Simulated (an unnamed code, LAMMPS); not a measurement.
**What do other settings change for glassy 57SiO2-27Al2O3-16BaO (mol %) (149 atoms)?**

Density of this cell: 2.73 g/cm³. The cell holds 149 atoms: 25 Si, 24 Al, 7 Ba and 93 O. Cell: a = 13.216 Å, b = 13.216 Å, c = 13.216 Å, α = 90.0°, β = 90.0°, γ = 90.0°. 149 atoms (25 Si, 24 Al, 7 Ba, 93 O) placed at random at 2.73 g/cm³, melted at 4000 K for 10 ps at fixed volume with the Morse and Coulomb pair potential with partial charges (Pedone, Malavasi, Menziani, Cormack and Segre, J. Phys. Chem. B 110, 11780 (2006)). Quenched from 4000 K to 300 K at 25 K/ps and fixed volume, held 5 ps.

Geometry: as built.

Reference run: Kohn-Sham DFT, PBE, PAW (set soft_2), plane waves (unnamed code), cutoff 420 eV, Γ point, fixed occupations.

| Item | Value |
| --- | --- |
| r.m.s. force component | 1.267 eV/Å |
| pressure | 3.694 GPa |
| gap (highest filled to lowest empty level) | 2.882 eV |
| SCF cycles | 11 |
| time | 78 s on 4 threads of Arm Neoverse V2, shared host |

Q: Estimate how much each variant changes the results, and its time and memory.
- functional r2SCAN (500 eV)
- functional LDA
- functional PBEsol
- crystal.symmetry.detect = false and hamiltonian.xc = "pbesol"

Each row is set against the plane-wave reference (Kohn-Sham DFT, PBE, PAW (set soft_2), plane waves; r.m.s. force component 1.27 eV/Å). Times are for 4 threads of Arm Neoverse V2, shared host. The reference's time includes grids, which some other runs skip.

| run | Δ force, r.m.s. (meV/Å) | share of r.m.s. force (%) | Δ pressure (GPa) | Δ gap (eV) | cycles | time | host memory (GiB) |
| --- | --- | --- | --- | --- | --- | --- | --- |
| reference | - | - | - | - | 11 | 78 s | 3.4 |
| functional r2SCAN (500 eV) | 131 | 10.3 | -3.81 | 0.547 | 11 | 2.4 min | 6.8 |
| functional LDA | 167 | 13.2 | -6.08 | -0.0491 | 12 | 71 s | 3.2 |
| functional PBEsol | 57.8 | 4.56 | -2.49 | 0.0678 | 11 | 66 s | 3.4 |
| crystal.symmetry.detect = false and hamiltonian.xc = "pbesol" | 57.8 | 4.56 | -2.49 | 0.0678 | 11 | 67 s | 3.4 |

Among the changes of functional, dispersion, potentials or spin set against this reference that can be judged, functional LDA moves the forces most, by 167 meV/Å r.m.s. (13 %). Left aside, for changing more than the model or being in doubt: crystal.symmetry.detect = false and hamiltonian.xc = "pbesol" (58 meV/Å). 

[Hosts, paths, dates, database ids (printed as entryN), source tags and the programs' standing remarks are cut or masked in the printed files.]
